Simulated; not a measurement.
# Bands by layer and vacuum level of the (100) face of CsCl-type ZnAg (slab Zn4Ag3), part 4 of 4

Wanted: the bands by layer, the work function or ionisation potential, and valence spectra of the (100) face of CsCl-type ZnAg (slab Zn4Ag3). Spin–orbit coupling is left out of the bands unless a step names it.

DFT, LDA, plane-wave PAW, default files, scalar-relativistic.

So far, work function, upper face (eV): step 3 (relaxing the atoms) 3.98; step 4 (layer-resolved bands, DOS and potential) 4.06; step 5 (core holes) 4.06.

## Step 6: Before relaxation

System of this step: Zn4Ag3. The cell holds 7 atoms: 4 Zn and 3 Ag. Its edges and angles: a = 3.156 Å, b = 3.156 Å, c = 25.468 Å, α = 90.0°, β = 90.0°, γ = 90.0°. It derives from ZnAg. How the cell was made: not stoichiometric; both faces alike. Regions: L1, 1 atom (1 Zn); L2, 1 atom (1 Ag); L3, 1 atom (1 Zn); mid, 1 atom (1 Ag); rest, 3 atoms (2 Zn and 1 Ag). Vacuum lies along c.

The unrelaxed cell shows how much of the result comes from relaxation.

Contents of input.yaml:

```yaml
crystal:
  lattice:
    - [3.156, 0.0, 0.0]
    - [0.0, 3.156, 0.0]
    - [0.0, 0.0, 25.468]
  atoms:
    - { symbol: Zn, position: [0.5, 0.5, 0.68588032] }
    - { symbol: Ag, position: [1.0, 1.0, 0.623920214] }
    - { symbol: Zn, position: [0.5, 0.5, 0.561960107] }
    - { symbol: Ag, position: [1.0, 1.0, 0.5] }
    - { symbol: Zn, position: [0.5, 0.5, 0.438039893] }
    - { symbol: Ag, position: [1.0, 1.0, 0.376079786] }
    - { symbol: Zn, position: [0.5, 0.5, 0.31411968] }
kpoints:
  mp_grid: { grid: [12, 12, 1] }
scf:
  occupations: { method: fermi_dirac, width: 0.05 }
  n_extra_bands: 9
hamiltonian:
  xc: lda
  pseudopotentials: { kind: paw }
output:
  forces: true
  write_potential: true
  volumetric_format: []
  efg: { contact_densities: true }
  dos:
    projected: true
    de: 0.05
    e_range: [-30, 12]
    method: { smearing: { sigma: 0.15, scheme: gaussian } }
  eigenstates:
    kpoints:
      - [0.5, 0.5, 0.0]
      - [0.475, 0.475, 0.0]
      - [0.45, 0.45, 0.0]
      - [0.425, 0.425, 0.0]
      - [0.4, 0.4, 0.0]
      - [0.375, 0.375, 0.0]
      # [... 40 more points ...]
      - [0.5, 0.42857143, 0.0]
      - [0.5, 0.46428571, 0.0]
    e_range: [-8.0, 4.0]
    unfold:
      supercell_matrix: [[1, 0, 0], [0, 1, 0], [0, 0, 1]]
      layers:
        axis: 3
        edges: [0.15706, 0.40706, 0.40716, 0.59284, 0.59294, 0.842939]
```

Command:

```console
$ dft run input.yaml --threads 2 --pin off --max-ram 6144MiB --backend cpu --events-out ev --progress --plain --runs-dir out
```

Numbers of over 12 decimals in the logs are rounded to 6 here.

Log:

```text
[...]
Crystal: 7 atoms, lattice volume = 253.670 Å³
Basis set: ecut = 420 eV, 4997 PW (Γ)
Bands: 62, of which v1, the nominal top of the filled ones, is band 53 counted from 1 (52 counted from 0)
Symmetry: 16 space group operations
[...]
k-points: 28 of 144
[...]
SCF iter   1: F=—  HF=-35357.810298 eV  |F-HF|=—  |Δ(HF+E_count)|=         —  Δρ=6.59e-3  dr2=1.32e-1  ethr=1.77e-3  ⟨swp⟩=12.2  Hψ=8930  notcnv=0  defer=17
[...]
SCF iter   9: F=-35357.787059 eV  HF=-35357.787059 eV  |F-HF|=2.23e-8  |Δ(HF+E_count)|=   3.30e-8  Δρ=3.28e-6  dr2=2.59e-8  ethr=9.52e-11  ⟨swp⟩=19.5  Hψ=15403  notcnv=0
SCF 1 converged in 9 iterations: F = -35357.787059 eV  dr2 = 2.59e-8
[...]
SCF converged after 9 iterations
Free energy (F): -35357.787059 eV
[...]
Internal energy: -35357.766747 eV  (E = F + TS)
E sigma→0 (E₀):  -35357.776903 eV
Entropy (-TS):   -0.020312 eV (-2.902 meV/atom)
Fermi energy:    3.765276 eV
[...]
--- Forces (eV/Å), atoms counted from 1 ---
  atom   1  Zn     0.00000000     0.00000000    -0.64740925
  atom   2  Ag    -0.00000000     0.00000000     0.25132078
  atom   3  Zn     0.00000000     0.00000000    -0.11634199
  atom   4  Ag     0.00000000    -0.00000000     0.00000000
  atom   5  Zn    -0.00000000     0.00000000     0.11634199
  atom   6  Ag     0.00000000     0.00000000    -0.25132078
  atom   7  Zn    -0.00000000     0.00000000     0.64740925
  max |Σ_I F_I| component: 1.11e-16 eV/Å
[...]
atom   1  Zn V_zz =    +4.406051   η = 0.0000   by run symmetry: allowed
            electrostatic potential = -3937.818582 V   contact ρ = 165759.032435 e/Å³
  atom   2  Ag V_zz =    -0.499865   η = 0.0000   by run symmetry: allowed
            electrostatic potential = -7468.486020 V   contact ρ = 944562.050546 e/Å³
  atom   3  Zn V_zz =    +0.083739   η = 0.0000   by run symmetry: allowed
            electrostatic potential = -3937.589726 V   contact ρ = 165748.989945 e/Å³
  atom   4  Ag V_zz =    +1.391417   η = 0.0000   by run symmetry: allowed
            electrostatic potential = -7468.523038 V   contact ρ = 944559.292338 e/Å³
  atom   5  Zn V_zz =    +0.083739   η = 0.0000   by run symmetry: allowed
            electrostatic potential = -3937.589726 V   contact ρ = 165748.989945 e/Å³
  atom   6  Ag V_zz =    -0.499865   η = 0.0000   by run symmetry: allowed
            electrostatic potential = -7468.486020 V   contact ρ = 944562.050546 e/Å³
  atom   7  Zn V_zz =    +4.406051   η = 0.0000   by run symmetry: allowed
            electrostatic potential = -3937.818582 V   contact ρ = 165759.032435 e/Å³
--- Band table (eV; the first three rows and the last of 28) ---
  k-point 0: bands = [... 49 lower, -0.6614, -0.5993, 1.9001, 3.5042, 5.1998, 6.9376, 7.8025, 8.4458, ... 5 higher]
  k-point 1: bands = [... 49 lower, -0.6485, -0.6398, 1.9757, 3.6134, 5.3318, 7.0774, 7.9053, 8.3943, ... 5 higher]
  k-point 2: bands = [... 49 lower, -0.6493, -0.3951, 2.2016, 3.9269, 5.6997, 6.6077, 7.4039, 7.5853, ... 5 higher]
  k-point 27: bands = [... 49 lower, 3.8034, 3.8034, 4.9483, 4.9493, 5.0586, 5.1193, 5.5347, 5.5347, ... 5 higher]
```

Elapsed: 38 s, on 2 threads of Arm Neoverse V1, shared host; peak memory 0.83 GiB.

This step gave:

```yaml
free_energy: -35357.7871 eV
energy_at_zero_smearing: -35357.7769 eV
smearing_term_ts: 0.02031 eV
fermi_energy: 3.765 eV
symmetry_operations: 16
share_of_occupied_states_in_no_projected_shell: 0.0275 of the occupied states in the window
dos_at_the_fermi_level: 2.255 states/eV/cell
work_function_upper_face: 4.191 eV
work_function_lower_face: 4.191 eV
```

A(k,E), total over k along the path and E. Zero: Fermi level.

Ten even steps from '0' (0.1 eV⁻¹) to '9' (23.4 eV⁻¹), each cell a mean:
```
000110110000000000000111000000
000010110000000000000000000110
001111000000000000000000000111
111100000000000000000000000011
210000000000000000000000000012
000000000000000000000000000000
000000000000000000000000000000
000000000000000000000000000010
000000000000000000000000000000
100000000000000000001100000011
000000000000000000000000101000
000000000000000000001111010000
000000000000000000000000000000
000000000000000000000000000000
221000000000000000000100000122
112232222343334333333321112211
222224443323333334433333332222
111222333443334332222233322111
222221111101111111111122222222
221111001000000010111111111122
443333333444444444433333333344
777889999888888888888888888777
```
Columns: k along the path (Å⁻¹) from 0 to 3.40; rows upwards: E (eV) from -7.7 to 3.49.

Peaks of A(k,E) at the labelled points: for each region the eleven nearest the zero at most, each over 6 % of that point's highest, and the highest may be left out; weight and spread sum the levels within three half widths or 0.3 eV, so near peaks share levels. Peaks of the spectral function, the first 40 of 91 rows:

```tsv
point	weight on	E (eV)	A (1/eV)	weight near the peak	rms spread of levels (eV)
M	total	-6.04	8.461	5	0.124
M	total	-5.48	7.284	2	0
M	total	-4.86	8.216	4	0.152
M	total	-4.58	4.768	3	0.127
M	total	-3.98	10.54	4	0.069
M	total	-1.22	6.475	2	0
M	total	0.04	6.56	2	0
M	total	1.2	9.169	4	0.073
M	total	1.76	7.064	2	0
M	total	2.22	3.805	1	0
M	total	2.72	3.519	1	0
M	top	-6.04	1.935	1.258	0.113
M	top	-5.48	2.929	0.845	0
M	top	-4.84	2.169	1.144	0.159
M	top	-4.58	1.822	0.956	0.134
M	top	-3.98	3.511	1.245	0.059
M	top	-1.22	1.372	0.419	0
M	top	0.04	2.399	0.736	0
M	top	1.18	3.491	1.222	0.058
M	top	1.76	2.17	0.631	0
M	top	2.22	0.607	0.131	0
M	top	2.72	1.005	0.289	0
M	middle	-6.28	4.353	2.482	0.133
M	middle	-6.04	4.588	2.482	0.133
M	middle	-5.48	1.423	0.308	0
M	middle	-4.86	3.897	1.709	0.113
M	middle	-3.96	3.681	1.51	0.083
M	middle	-1.22	3.729	1.161	0
M	middle	0.04	1.758	0.527	0
M	middle	1.32	4.689	1.554	0.032
M	middle	1.76	2.724	0.739	0
M	middle	2.22	2.589	0.737	0
M	middle	2.72	1.507	0.42	0
Γ	total	-7.48	32.22	16	0.152
Γ	total	-7.22	22.82	17	0.149
Γ	total	-5.54	8.777	5	0.148
Γ	total	-5.06	11.2	5	0.1
Γ	total	-4.76	9.273	7	0.239
Γ	total	-4.44	15.33	5	0.038
Γ	total	-1.86	3.268	1	0
```

The DOS has structure finer than the step of the table below, so its rows give means over 0.5 eV, whole bins alone (the curve runs from -11.1 to 3.58 eV). Peaks (eV: height): total -7.42: 54.7, -4.62: 19.6; Zn 3d -7.42: 51.1; Ag 4d -7.72: 3.01, -4.62: 17.8; Zn 4s -7.83: 0.941, -6.33: 1.21, -5.92: 1.39, 1.18: 1.06; Ag 5s -7.83: 1.05, -6.53: 0.634, -1.93: 0.696, -1.23: 0.740.

* holds the states left over by the projection beside any projected weight of its own, shared among the starred shells. Table of DOS by E, zero at the Fermi level; means over each step; values in states/eV/cell:

```tsv
E (eV)	total	Zn 3d	Ag 4d	Zn 4s	Ag 5s	Zn 4p*	Ag 5p*
-10.0	0	0	0	0	0	0	0
-9.5	0.0586	1.7e-4	9.7e-5	0.0242	0.0338	1.2e-4	1.7e-4
-9.0	0.398	0.00409	0.00192	0.167	0.223	8.2e-4	0.00159
-8.5	0.769	0.0740	0.0188	0.300	0.370	0.00183	0.00407
-8.0	15.2	12.3	1.27	0.722	0.802	0.0155	0.0200
-7.5	48.1	44.5	2.45	0.603	0.470	0.0484	0.0466
-7.0	19.1	17.7	0.486	0.494	0.411	0.0176	0.0194
-6.5	4.19	1.04	1.65	0.927	0.531	0.0218	0.0237
-6.0	7.73	1.05	5.01	1.14	0.416	0.0592	0.0501
-5.5	14.2	1.16	12.1	0.501	0.297	0.0907	0.0721
-5.0	17.9	1.03	16.0	0.373	0.275	0.107	0.0841
-4.5	16.2	0.719	14.6	0.479	0.263	0.0608	0.0499
-4.0	4.23	0.0963	3.14	0.630	0.274	0.0476	0.0399
-3.5	1.61	0.0466	0.552	0.634	0.261	0.0671	0.0535
-3.0	1.23	0.0324	0.336	0.542	0.188	0.0720	0.0561
-2.5	1.64	0.0285	0.401	0.562	0.396	0.143	0.109
-2.0	1.89	0.0271	0.379	0.594	0.560	0.187	0.141
-1.5	2.27	0.0268	0.321	0.681	0.666	0.326	0.246
-1.0	2.16	0.0228	0.214	0.536	0.580	0.458	0.344
-0.5	2.23	0.0192	0.170	0.570	0.472	0.573	0.430
0.0	2.22	0.0148	0.144	0.692	0.424	0.540	0.405
0.5	2.82	0.0163	0.138	0.854	0.440	0.786	0.590
1.0	2.50	0.0111	0.0843	0.773	0.364	0.725	0.544
1.5	2.34	0.0103	0.0660	0.505	0.331	0.817	0.613
2.0	2.28	0.00914	0.0657	0.492	0.305	0.806	0.605
2.5	1.99	0.00765	0.0449	0.354	0.259	0.756	0.567
3.0	2.90	0.00808	0.0785	0.456	0.290	1.18	0.884
```

This run's widths, added to any smearing of the DOS itself: Gaussian 0.3 eV, Lorentzian 0.2 eV plus 0.05 an eV of depth. The intensity by binding energy, zero at the Fermi level; values in % of the maximum within 13 eV:

```tsv
binding energy (eV)	21.2 eV	150 eV	1486.7 eV	5414.7 eV	8047.8 eV
-1.0	0.566	0.216	0.625	0.785	0.934
-0.5	0.729	0.254	0.820	1.20	1.53
0.0	1.55	0.383	1.98	4.64	6.92
0.5	2.59	0.531	3.28	8.09	12.2
1.0	3.14	0.619	3.89	9.14	13.6
1.5	4.02	0.737	4.88	10.8	15.9
2.0	4.77	0.833	5.46	10.7	15.2
2.5	5.67	0.970	6.16	10.7	14.4
3.0	7.21	1.19	7.46	11.5	14.5
3.5	12.7	1.68	12.4	17.2	20.3
4.0	35.0	3.06	31.8	38.5	41.0
4.5	86.2	6.49	76.4	87.2	87.8
5.0	98.8	8.59	87.9	99.0	99.1
5.5	77.3	9.46	70.5	79.4	80.5
6.0	43.9	11.2	43.7	49.2	52.5
6.5	27.4	20.3	34.4	33.2	35.9
7.0	38.6	64.0	64.6	42.2	40.4
7.5	56.8	97.0	98.7	60.4	55.5
8.0	30.6	46.6	52.3	35.9	35.6
8.5	9.81	13.9	16.4	13.3	14.7
9.0	4.45	5.86	7.24	6.47	7.50
9.5	2.65	3.25	4.11	3.56	3.99
10.0	1.80	2.07	2.68	2.20	2.34
10.5	1.32	1.44	1.91	1.56	1.62
11.0	1.02	1.06	1.44	1.18	1.22
```

The planar mean, electrostatic potential oscillates, so the rows of the table below give means over windows of 1 Å about each position, cut where the curve ends. Its maxima inside the range that stand out by 2 % of the span (Å: eV): 8.8: -4.42, 10.5: -4.54, 11.9: -4.48, 13.6: -4.48, 15.0: -4.54, 16.7: -4.42. Its minima: 8.1: -7.64, 9.6: -8.90, 11.2: -8.03, 12.7: -8.82, 14.3: -8.03, 15.8: -8.90, 17.4: -7.64.

From the Fermi level. The planar mean, electrostatic potential by z; means over each step:

```tsv
z (Å)	planar mean, electrostatic potential (eV)
0	4.19
1	4.19
2	4.19
3	4.19
4	4.19
5	4.17
6	3.93
7	1.10
8	-6.50
9	-6.12
10	-6.74
11	-6.87
12	-5.76
13	-7.28
14	-6.49
15	-5.69
16	-7.77
17	-5.88
18	-3.11
19	3.38
20	4.12
21	4.18
22	4.19
23	4.19
24	4.19
25	4.19
```

Spectra as before, but with a recipe of its own (widths, and in some runs the light), which changes peak heights and what is resolved: Gaussian 0.3 eV, Lorentzian 0.2 eV plus 0.05 times the binding energy, unpolarised light, analyser at 60°, emission 30° from the normal, Fermi edge at 300 K; some photon energies differ too.

Levels are drawn here with a half width of 0.1 eV, so heights of A(k,E) don't compare between steps with other widths.

Side by side:

```tsv
quantity	this run	base run	difference
work function, upper face (eV)	4.1908	4.0597	0.131
work function, lower face (eV)	4.1908	4.0597	0.131
DOS at the Fermi level (states/eV/cell)	2.2548	1.6691	0.586
```

One result that differs is the work function, upper face, 4.19 eV against 4.06 eV.

## Step 7: Results

```
work function                                                                 : 4.06 eV
Zn 3d centre of the filled part above −10 eV, from the plotted curve, layer 1 : -7.36 eV
Zn 3d centre of the filled part above −10 eV, from the plotted curve, layer 3 : -7.50 eV
Ag 4d centre of the filled part above −10 eV, from the plotted curve, middle  : -5.10 eV
Zn core shifts among the listed atoms, from the last listed one               : -0.13 to +0.00 eV
Ag core shifts among the listed atoms, from the last listed one               : +0.00 to +0.26 eV
```

**Reading.** The Fermi level of the (100) face of CsCl-type ZnAg (slab Zn4Ag3) lies 4.06 eV below the vacuum. Only the strongest levels a point were stored, too few to count surface states. Core shifts: Zn -0.13 to +0.00 eV; Ag +0.00 to +0.26 eV. Among the sites run, the most bound Ag 3d level is that of Ag5 (layer 2), bonded to 8 Zn and 5 Ag; the least bound, 0.26 eV shallower, that of Ag13 (middle), bonded to 8 Zn and 6 Ag. At 21.2 eV the valence spectrum has its highest listed peaks within 10.8 eV at 5.2 eV (Ag 4d) and 7.6 eV (Zn 3d). At 1486.7 eV the valence spectrum has its highest listed peaks within 11.1 eV at 5.2 eV (Ag 4d) and 7.6 eV (Zn 3d). The shell named is the one with most of the intensity, cross sections included, not always the one with most states there. In the main run, from 1486.7 eV towards hard X-rays the Zn 4s share grows by 13 points, as its cross section falls more slowly with photon energy than those of the shells it gains on. With the starting positions, the work function moves from 4.06 to 4.19 eV. Semilocal functionals put filled localised shells such as Zn 3d too near the top of the filled states. Small or evenly spaced maxima in the DOS and spectra can be ripples of the k-mesh or the slab's few quantum-well levels. Spin–orbit coupling is left out, which matters for the heavy atoms here. The slab's own atoms span 8.8 Å, so bulk bands appear as a few quantum-well levels, and states of the two faces can mix.

[Logs are printed without paths, hosts, clocks, repeated set-up lines and the standing remarks that a program may print on its own settings, such as how far it seeks lower states.]

[Hosts, paths, dates, database ids (printed as entryN), source tags and the programs' standing remarks are cut or masked in the printed files.]

[Maps of the electrostatic potential energy from the program leave out the sawtooth potential of an applied field or a dipole correction, so their vacuum need not be flat; work functions include it.]
